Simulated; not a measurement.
**Na2S: muon and muonium states**

Aim: the sites at which an implanted muon comes to rest in Na2S, and what a muon-spin experiment would see there. The muon is a hydrogen atom in the runs.

Program: an electronic-structure code. Level of theory: DFT, PBE, plane-wave PAW, PAW set soft_1, spin-polarised where the cell is neutral, scalar-relativistic. Results are calculated unless marked as measured.

The database entry behind the starting cell differs from later determinations by our own check (about 0.15 % long), so it need not match the best structure at ambient conditions.

## Step 1: Set-up

The cell holds 13 atoms: 4 S, 8 Na and 1 H. Its edges and angles: a = 6.547 Å, b = 6.547 Å, c = 6.547 Å, α = 90.0°, β = 90.0°, γ = 90.0°. It derives from Na2S. Nearest the centre at fractional (0.008, 0.005, 0.471): H13 at 0.00 Å, Na9 at 2.68 Å, Na7 at 2.72 Å, Na8 at 2.74 Å, Na10 at 2.78 Å, Na6 at 2.91 Å, Na12 at 2.94 Å, Na11 at 2.96 Å. The cell carries charge +1.

## Step 2: Start at (0.008, 0.005, 0.471), cell charge +1

The muon is put into a void, 2.68 Å from the nearest atom. The cell has one electron fewer, as for a bare positive muon.

input.yaml

```yaml
crystal:
  lattice:
    - [6.547, 0.0, 0.0]
    - [0.0, 6.547, 0.0]
    - [0.0, 0.0, 6.547]
  atoms:
    - { symbol: S, position: [0.0, 0.0, 0.0] }
    - { symbol: S, position: [0.5, 0.5, 0.0] }
    - { symbol: S, position: [0.5, 0.0, 0.5] }
    - { symbol: S, position: [0.0, 0.5, 0.5] }
    - { symbol: Na, position: [0.75, 0.75, 0.75] }
    - { symbol: Na, position: [0.25, 0.25, 0.75] }
    - { symbol: Na, position: [0.25, 0.75, 0.25] }
    - { symbol: Na, position: [0.75, 0.25, 0.25] }
    - { symbol: Na, position: [0.25, 0.25, 0.25] }
    - { symbol: Na, position: [0.75, 0.75, 0.25] }
    - { symbol: Na, position: [0.75, 0.25, 0.75] }
    - { symbol: Na, position: [0.25, 0.75, 0.75] }
    - { symbol: H, position: [0.00764, 0.00458, 0.47063] }
total_charge: 1
kpoints:
  mp_grid: { grid: [2, 2, 2] }
scf:
  lower_state_search: "off"
  occupations: { method: fermi_dirac, width: 0.02 }
hamiltonian:
  xc: pbe
  pseudopotentials: { kind: paw, paw: { folder: soft_1 } }
output:
  forces: true
# [... lines on directions and stored grids left out ...]
relax:
  f_tol: 0.03
  max_steps: 35
```

Started as:

```console
$ dft run input.yaml --threads 4 --pin off --max-ram 8192MiB --backend cpu --events-out ev --progress --plain --runs-dir out
```

Numbers of over 12 decimals in the logs are rounded to 6 here.

Output:

```text
Engine: dft, aarch64-unknown-linux-gnu
Pseudopotentials: kind: paw
Pseudopotential: S, paw, valence charge 6, recommended cutoff 420 eV (normal), soft_1/S.paw
Pseudopotential: Na, paw, valence charge 9, recommended cutoff 420 eV (normal), soft_1/Na.paw
Pseudopotential: H, paw, valence charge 1, recommended cutoff 420 eV (normal), soft_1/H.paw
Functional definition: PBE
  parameter kappa = 0.804
  parameter beta = 0.066725
  exchange = pbe_x(kappa = kappa, mu = beta*pi^2/3)
  correlation = pbe_c(beta = beta)
Crystal: 13 atoms, lattice volume = 280.625 Å³
Basis set: ecut = 420 eV, 5449 PW (Γ), exchange–correlation on 90×90×90 points (8 copies of the dense FFT grid, shifted against one another)
Bands: 61, of which v1, the nominal top of the filled ones, is band 48 counted from 1 (47 counted from 0)
Symmetry: 1 space group operations
Space group: P1 (ITA 1), of the structure as read, at distance tolerance 6.5e-5 Å
k-points: 8
Non-local potential: S, projectors of the file, l = 0: 2, l = 1: 2, l = 2: 1
Non-local potential: Na, projectors of the file, l = 0: 3, l = 1: 2, l = 2: 1
Non-local potential: H, projectors of the file, l = 0: 2, l = 1: 1
PAW form: soft (Blöchl's): semilocal exchange-correlation on the pseudo side does not see the compensation charge
PAW one-centre angular grid: S, 110 points (default); XC on 64 Gauss nodes
PAW one-centre angular grid: Na, 110 points (default); XC on 64 Gauss nodes
PAW one-centre angular grid: H, 110 points (default); XC on 64 Gauss nodes
Initial density: superposition of atomic densities (chi_scale 0.1, normalization cell, long waves kept (reshape's long-wave potential 0.01 eV rms))
Initial wavefunctions: pseudopotential atomic-orbital guess
Functional: x = pbe(κ = 0.804, μ = 0.219515), c = pbe(β = 0.066725)
SCF iter   1: F=—  HF=-15531.767991 eV  |F-HF|=—  |Δ(HF+E_count)|=         —  Δρ=6.10e-2  dr2=7.25e0  ethr=3.10e-3  ⟨swp⟩=6.8  Hψ=1941  notcnv=0  defer=4
preconditioner: auto → Resta (q_TF=auto, 2.282 Å⁻¹)  ε∞=3.0  [insulator: Δε(μ)=0.561 eV  Ē_g=8.853 eV  σ=0.020 eV  W_gap=0.63  n_scr=56 (ndim 8)  ℏωp=12.5 eV  f_vac=0.000  D(μ)=8.36/eV (n_scr^D=56)  ε∞_Penn≈3.0]
SCF iter   2: F=—  HF=-15528.900823 eV  |F-HF|=—  |Δ(HF+E_count)|=    2.87e0  Δρ=2.05e-2  dr2=1.35e0  ethr=3.10e-3  ⟨swp⟩=3.0  Hψ=1075  notcnv=0  defer=47
SCF iter   3: F=—  HF=-15528.565811 eV  |F-HF|=—  |Δ(HF+E_count)|=   3.35e-1  Δρ=5.62e-3  dr2=1.48e-1  ethr=1.41e-3  ⟨swp⟩=2.9  Hψ=855  notcnv=0  defer=47
SCF iter   4: F=—  HF=-15528.592184 eV  |F-HF|=—  |Δ(HF+E_count)|=   2.64e-2  Δρ=1.21e-3  dr2=9.43e-3  ethr=1.54e-4  ⟨swp⟩=2.6  Hψ=711  notcnv=0  defer=51
SCF iter   5: F=—  HF=-15528.601355 eV  |F-HF|=—  |Δ(HF+E_count)|=   9.17e-3  Δρ=3.65e-4  dr2=5.85e-4  ethr=9.82e-6  ⟨swp⟩=2.9  Hψ=655  notcnv=0  defer=51
[...]
relax step   5: F+E_penalty+E_count = -15529.35941713 eV  Δ(F+E_penalty+E_count) = -4.018e-1 eV  max|allowed force component| = 1.976e0 eV/Å  Δτ_max = 0.1981 Å  (8 SCF iters, dr2 threshold 1.00e-4 eV, accepted)
[...]
relax step  10: F+E_penalty+E_count = -15531.29935821 eV  Δ(F+E_penalty+E_count) = -1.392e-2 eV  max|allowed force component| = 3.573e-2 eV/Å  Δτ_max = 0.1342 Å  (6 SCF iters, dr2 threshold 1.07e-6 eV, accepted)
[...]
relax step  11: F+E_penalty+E_count = -15531.30050113 eV  Δ(F+E_penalty+E_count) = -1.143e-3 eV  max|allowed force component| = 6.021e-3 eV/Å  Δτ_max = 0.0162 Å  (5 SCF iters, accepted)
NSCF: frozen V_eff on 8 k-points
[...]
SCF converged after 5 iterations
Free energy (F): -15531.300501 eV
Harris-Foulkes:  -15531.300501 eV  (|F-HF|=8.08e-8)
Internal energy: -15531.300501 eV  (E = F + TS)
E sigma→0 (E₀):  -15531.300501 eV
Fermi energy:    3.260431 eV
[...]
--- Forces (eV/Å), atoms counted from 1 ---
  atom   1  S      0.00024470     0.00019112     0.00213785
  atom   2  S     -0.00065687    -0.00034807    -0.00543019
  atom   3  S      0.00015775     0.00020831     0.00115411
  atom   4  S      0.00039166     0.00006993     0.00106747
  atom   5  Na    -0.00356084    -0.00369722    -0.00576825
  atom   6  Na     0.00373675     0.00382312    -0.00557584
  atom   7  Na     0.00551239    -0.00517286     0.00516158
  atom   8  Na    -0.00530140     0.00590961     0.00505552
  atom   9  Na     0.00505251     0.00501816     0.00521230
  atom  10  Na    -0.00569746    -0.00602107     0.00488169
  atom  11  Na    -0.00360870     0.00375458    -0.00572318
  atom  12  Na     0.00367217    -0.00375891    -0.00568414
  atom  13  H      0.00005900     0.00002456     0.00325572
  max |Σ_I F_I| component: 2.55e-4 eV/Å
--- Band table (eV; the first three rows and the last of 8) ---
  k-point 0: bands = [... 44 lower, 1.8265, 2.0573, 2.1124, 2.1124, 4.3549, 5.2820, 5.9392, 6.1784, ... 9 higher]
  k-point 1: bands = [... 44 lower, 1.7037, 1.7089, 1.9931, 1.9931, 5.8595, 6.1798, 6.3658, 6.8260, ... 9 higher]
  k-point 2: bands = [... 44 lower, 1.6827, 1.7344, 1.9694, 1.9786, 5.3463, 6.2003, 6.6089, 6.9116, ... 9 higher]
  k-point 7: bands = [... 44 lower, 2.0713, 2.1207, 2.1208, 2.1410, 5.9076, 6.8154, 6.8155, 6.9978, ... 9 higher]
--- Relaxed structure (11 steps of the walk, 11 accepted, 0 SCFs on fresh bases) ---
  F+E_penalty+E_count = -15531.30050113 eV   max|allowed force component| = 6.021e-3 eV/Å
  atoms:
    - { symbol: S, position: [0.000574534, 0.000340982, 0.018431] }
    - { symbol: S, position: [0.500616, 0.500366, 0.018544] }
    - { symbol: S, position: [0.500561, 0.000342494, 0.519602] }
    - { symbol: S, position: [0.000567878, 0.500340, 0.519606] }
    - { symbol: Na, position: [0.740415, 0.740191, 0.764492] }
    - { symbol: Na, position: [0.260729, 0.260498, 0.764493] }
    - { symbol: Na, position: [0.265515, 0.735399, 0.277650] }
    - { symbol: Na, position: [0.735650, 0.265258, 0.277656] }
    - { symbol: Na, position: [0.265550, 0.265322, 0.277652] }
    - { symbol: Na, position: [0.735675, 0.735456, 0.277668] }
    - { symbol: Na, position: [0.740414, 0.260498, 0.764491] }
    - { symbol: Na, position: [0.260732, 0.740188, 0.764492] }
    - { symbol: H, position: [0.000639607, 0.000380807, 0.225854] }
```

Elapsed: 18 s, on 4 threads of Arm Neoverse V2, shared host; peak memory 0.68 GiB; 68 s of CPU time.

The steps of the relaxation:

| step | energy less that of the first step (eV) | largest force component (eV/Å) |
| --- | --- | --- |
| 1 | 0.0000 | 0.1609 |
| 2 | -0.0483 | 0.3075 |
| 3 | -0.1499 | 0.5443 |
| 4 | -0.3552 | 1.0293 |
| 5 | -0.7570 | 1.9756 |
| 6 | -1.5407 | 2.9742 |
| 7 | -2.0085 | 3.0582 |
| 8 | -2.5849 | 0.9735 |
| 9 | -2.6831 | 0.1310 |
| 10 | -2.6970 | 0.0357 |
| 11 | -2.6981 | 0.0060 |

The atoms that moved most (Å):

| atom | dx | dy | dz | length |
| --- | --- | --- | --- | --- |
| H13 | -0.046 | -0.027 | -1.603 | 1.603 |
| Na9 | 0.102 | 0.100 | 0.181 | 0.231 |
| Na7 | 0.102 | -0.096 | 0.181 | 0.229 |
| Na8 | -0.094 | 0.100 | 0.181 | 0.227 |
| Na10 | -0.094 | -0.095 | 0.181 | 0.225 |
| Na6 | 0.070 | 0.069 | 0.095 | 0.137 |
| Na12 | 0.070 | -0.064 | 0.095 | 0.134 |
| Na11 | -0.063 | 0.069 | 0.095 | 0.133 |

The relaxed structure:

```
S Na H
1.0
     6.54700    0.00000    0.00000
     0.00000    6.54700    0.00000
     0.00000    0.00000    6.54700
S Na H
4 8 1
Direct
  0.00057 0.00034 0.01843
  0.50062 0.50037 0.01854
  0.50056 0.00034 0.51960
  0.00057 0.50034 0.51961
  0.74041 0.74019 0.76449
  0.26073 0.26050 0.76449
  0.26552 0.73540 0.27765
  0.73565 0.26526 0.27766
  0.26555 0.26532 0.27765
  0.73568 0.73546 0.27767
  0.74041 0.26050 0.76449
  0.26073 0.74019 0.76449
  0.00064 0.00038 0.22585
```

Nearest to the muon at the end: S 1.36 Å, Na 2.48 Å, Na 2.48 Å, Na 2.48 Å, Na 2.48 Å, S 3.80 Å. The second moment of the nuclear dipoles gives a zero-field width Δ of 0.144 μs⁻¹.

## Step 3: Start at (0.008, 0.005, 0.471), neutral cell

The muon is put into a void, 2.68 Å from the nearest atom. The cell keeps the electron, as for muonium.

input.yaml, as its differences from that of step 2:

```diff
@@ -18,4 +18,5 @@
     - { symbol: Na, position: [0.25, 0.75, 0.75] }
-    - { symbol: H, position: [0.00764, 0.00458, 0.47063] }
-total_charge: 1
+    - { symbol: H, position: [0.00764, 0.00458, 0.47063], spin: 0.8 }
+magnetization:
+  spin_polarized: true
 kpoints:
```

Output:

```text
[...]
Crystal: 13 atoms, lattice volume = 280.625 Å³
Basis set: ecut = 420 eV, 5449 PW (Γ), exchange–correlation on 90×90×90 points (8 copies of the dense FFT grid, shifted against one another)
Bands: 62, of which v1, the nominal top of the filled ones, is band 49 counted from 1 (48 counted from 0)
Symmetry: 1 space group operations
[...]
k-points: 8
[...]
Starting moments: Σ|m| = 0.8 μB on 1 of 13 sites
[...]
SCF iter   1: F=—  HF=-15527.331079 eV  |F-HF|=—  |Δ(HF+E_count)|=         —  Δρ=1.92e-2 (↑1.91e-2 ↓1.92e-2)  dr2=2.82e0  dr2_m=1.42e-2  M=0.750 μB ∫|m|=0.770 μB  β_m=0.30  ethr=2.90e-3  ⟨swp⟩=2.1  Hψ=5716  notcnv=0
[...]
spin=Collinear: Resta preconditioning applied to the charge; magnetization (m = ρ↑ − ρ↓) channel mixes plain (no charge-response kernel on spin).
[...]
--- Band table (eV; the first three rows and the last of 16) ---
[...]
--- Relaxed structure (2 steps of the walk, 2 accepted, 0 SCFs on fresh bases) ---
  F+E_penalty+E_count = -15526.48645645 eV   max|allowed force component| = 2.917e-2 eV/Å
  atoms:
    - { symbol: S, position: [-1.4897467710126111e-5, -7.107351812267061e-6, -0.00155584] }
    - { symbol: S, position: [0.499904, 0.499944, 0.000434555] }
    - { symbol: S, position: [0.500464, 8.961378195181704e-6, 0.500134] }
    - { symbol: S, position: [1.514667128765756e-5, 0.500279, 0.500115] }
    - { symbol: Na, position: [0.752769, 0.752664, 0.746417] }
    - { symbol: Na, position: [0.247143, 0.247073, 0.745865] }
    - { symbol: Na, position: [0.246396, 0.754074, 0.253354] }
    - { symbol: Na, position: [0.754063, 0.246386, 0.253293] }
    - { symbol: Na, position: [0.246255, 0.246128, 0.253428] }
    - { symbol: Na, position: [0.753877, 0.753770, 0.253182] }
    - { symbol: Na, position: [0.752970, 0.247398, 0.746210] }
    - { symbol: Na, position: [0.247335, 0.752998, 0.746073] }
    - { symbol: H, position: [0.00646348, 0.00386471, 0.473679] }
[key lines of the parts left out:]
SCF converged after 7 iterations
Magnetization: 0.7500 μB (48.8750 up, 48.1250 down)
Free energy (F): -15526.486456 eV
Fermi energy:    2.396165 eV
```

Wall time 10 s (4 threads); peak memory 0.75 GiB.

The steps of the relaxation:

| step | energy less that of the first step (eV) | largest force component (eV/Å) |
| --- | --- | --- |
| 1 | 0.0000 | 0.0879 |
| 2 | -0.0150 | 0.0292 |

The atoms that moved most (Å):

| atom | dx | dy | dz | length |
| --- | --- | --- | --- | --- |
| Na7 | -0.024 | 0.027 | 0.022 | 0.042 |
| Na9 | -0.025 | -0.025 | 0.022 | 0.042 |
| Na8 | 0.027 | -0.024 | 0.022 | 0.042 |
| Na10 | 0.025 | 0.025 | 0.021 | 0.041 |
| Na6 | -0.019 | -0.019 | -0.027 | 0.038 |
| Na12 | -0.017 | 0.020 | -0.026 | 0.037 |
| Na11 | 0.019 | -0.017 | -0.025 | 0.036 |
| Na5 | 0.018 | 0.017 | -0.023 | 0.034 |

The relaxed structure:

```xyz
13
Lattice="6.5470 0.0000 0.0000 0.0000 6.5470 0.0000 0.0000 0.0000 6.5470" Properties=species:S:1:pos:R:3 pbc="T T T"
S    -0.0001    0.0000   -0.0102
S     3.2729    3.2731    0.0028
S     3.2765    0.0001    3.2744
S     0.0001    3.2753    3.2743
Na    4.9284    4.9277    4.8868
Na    1.6180    1.6176    4.8832
Na    1.6132    4.9369    1.6587
Na    4.9369    1.6131    1.6583
Na    1.6122    1.6114    1.6592
Na    4.9356    4.9349    1.6576
Na    4.9297    1.6197    4.8854
Na    1.6193    4.9299    4.8845
H     0.0423    0.0253    3.1012
```

Nearest to the muon at the end: Na 2.66 Å, Na 2.69 Å, Na 2.71 Å, Na 2.74 Å, Na 2.86 Å, Na 2.89 Å. The cell's moment is 0.75 μB: the electron is only partly bound, so no coupling is read.

## Step 4: Start at (0.125, 0.068, 0.182), cell charge +1

The muon is put 1.51 Å from its nearest atom, a rough guess at a bonding site. The cell has one electron fewer, as for a bare positive muon.

input.yaml, as its differences from that of step 3:

```diff
@@ -18,5 +18,4 @@
     - { symbol: Na, position: [0.25, 0.75, 0.75] }
-    - { symbol: H, position: [0.00764, 0.00458, 0.47063], spin: 0.8 }
-magnetization:
-  spin_polarized: true
+    - { symbol: H, position: [0.12499, 0.06784, 0.18214] }
+total_charge: 1
 kpoints:
@@ -31,3 +30,2 @@
   forces: true
-# [... lines on directions and stored grids left out ...]
 relax:
```

Output:

```text
[...]
Crystal: 13 atoms, lattice volume = 280.625 Å³
Basis set: ecut = 420 eV, 5449 PW (Γ), exchange–correlation on 90×90×90 points (8 copies of the dense FFT grid, shifted against one another)
Bands: 61, of which v1, the nominal top of the filled ones, is band 48 counted from 1 (47 counted from 0)
Symmetry: 1 space group operations
[...]
k-points: 8
[...]
SCF iter   1: F=—  HF=-15533.504899 eV  |F-HF|=—  |Δ(HF+E_count)|=         —  Δρ=6.25e-2  dr2=8.51e0  ethr=3.10e-3  ⟨swp⟩=7.6  Hψ=2004  notcnv=0  defer=5
[...]
SCF iter   8: F=-15529.938207 eV  HF=-15529.938206 eV  |F-HF|=1.07e-6  |Δ(HF+E_count)|=   1.22e-5  Δρ=1.20e-5  dr2=6.52e-7  ethr=9.23e-9  ⟨swp⟩=2.5  Hψ=1499  notcnv=0
SCF 1 converged in 8 iterations: F = -15529.938207 eV  dr2 = 6.52e-7
[...]
atom  12  Na    -0.00278611    -0.00789820    -0.00079877
  atom  13  H     -0.00689453    -0.00265963    -0.00643539
  max |Σ_I F_I| component: 1.36e-5 eV/Å
--- Relaxed structure (8 steps of the walk, 8 accepted, 0 SCFs on fresh bases) ---
  F+E_penalty+E_count = -15531.30033242 eV   max|allowed force component| = 1.252e-2 eV/Å
  atoms:
    - { symbol: S, position: [0.00960072, 0.00521096, -0.00334646] }
    - { symbol: S, position: [0.509954, 0.505353, -0.00400122] }
    - { symbol: S, position: [0.509701, 0.00533822, 0.497417] }
    - { symbol: S, position: [0.00993606, 0.505249, 0.497417] }
    - { symbol: Na, position: [0.750242, 0.745386, 0.742475] }
    - { symbol: Na, position: [0.270465, 0.265519, 0.741733] }
    - { symbol: Na, position: [0.274022, 0.739960, 0.255220] }
    - { symbol: Na, position: [0.743611, 0.270263, 0.255966] }
    - { symbol: Na, position: [0.273672, 0.269556, 0.254576] }
    - { symbol: Na, position: [0.743644, 0.739673, 0.256355] }
    - { symbol: Na, position: [0.750251, 0.265735, 0.742241] }
    - { symbol: Na, position: [0.270597, 0.745502, 0.741948] }
    - { symbol: H, position: [0.00929352, 0.00509465, 0.204141] }
[key lines of the parts left out:]
SCF converged after 6 iterations
Free energy (F): -15531.300332 eV
Fermi energy:    3.259525 eV
```

Wall time 10 s (4 threads); peak memory 0.66 GiB; 38 s of CPU time.

The steps of the relaxation:

| step | energy less that of the first step (eV) | largest force component (eV/Å) |
| --- | --- | --- |
| 1 | 0.0000 | 3.1156 |
| 2 | -0.8391 | 1.8346 |
| 3 | -1.1704 | 0.7106 |
| 4 | -1.2893 | 0.2210 |
| 5 | -1.3268 | 0.1782 |
| 6 | -1.3538 | 0.1120 |
| 7 | -1.3620 | 0.0346 |
| 8 | -1.3621 | 0.0125 |

The atoms that moved most (Å):

| atom | dx | dy | dz | length |
| --- | --- | --- | --- | --- |
| H13 | -0.757 | -0.411 | 0.144 | 0.874 |
| Na9 | 0.155 | 0.128 | 0.030 | 0.203 |
| Na6 | 0.134 | 0.102 | -0.054 | 0.177 |
| Na7 | 0.157 | -0.066 | 0.034 | 0.174 |
| Na12 | 0.135 | -0.029 | -0.053 | 0.148 |
| Na8 | -0.042 | 0.133 | 0.039 | 0.144 |
| Na11 | 0.002 | 0.103 | -0.051 | 0.115 |
| Na10 | -0.042 | -0.068 | 0.042 | 0.090 |

Nearest to the muon at the end: S 1.36 Å, Na 2.47 Å, Na 2.48 Å, Na 2.48 Å, Na 2.48 Å, S 3.79 Å. The second moment of the nuclear dipoles gives a zero-field width Δ of 0.143 μs⁻¹.

[end of part 1 of 2]

[Logs are printed without paths, hosts, clocks, repeated set-up lines and the standing remarks that a program may print on its own settings, such as how far it seeks lower states.]

[Hosts, paths, dates, database ids (printed as entryN), source tags and the programs' standing remarks are cut or masked in the printed files.]
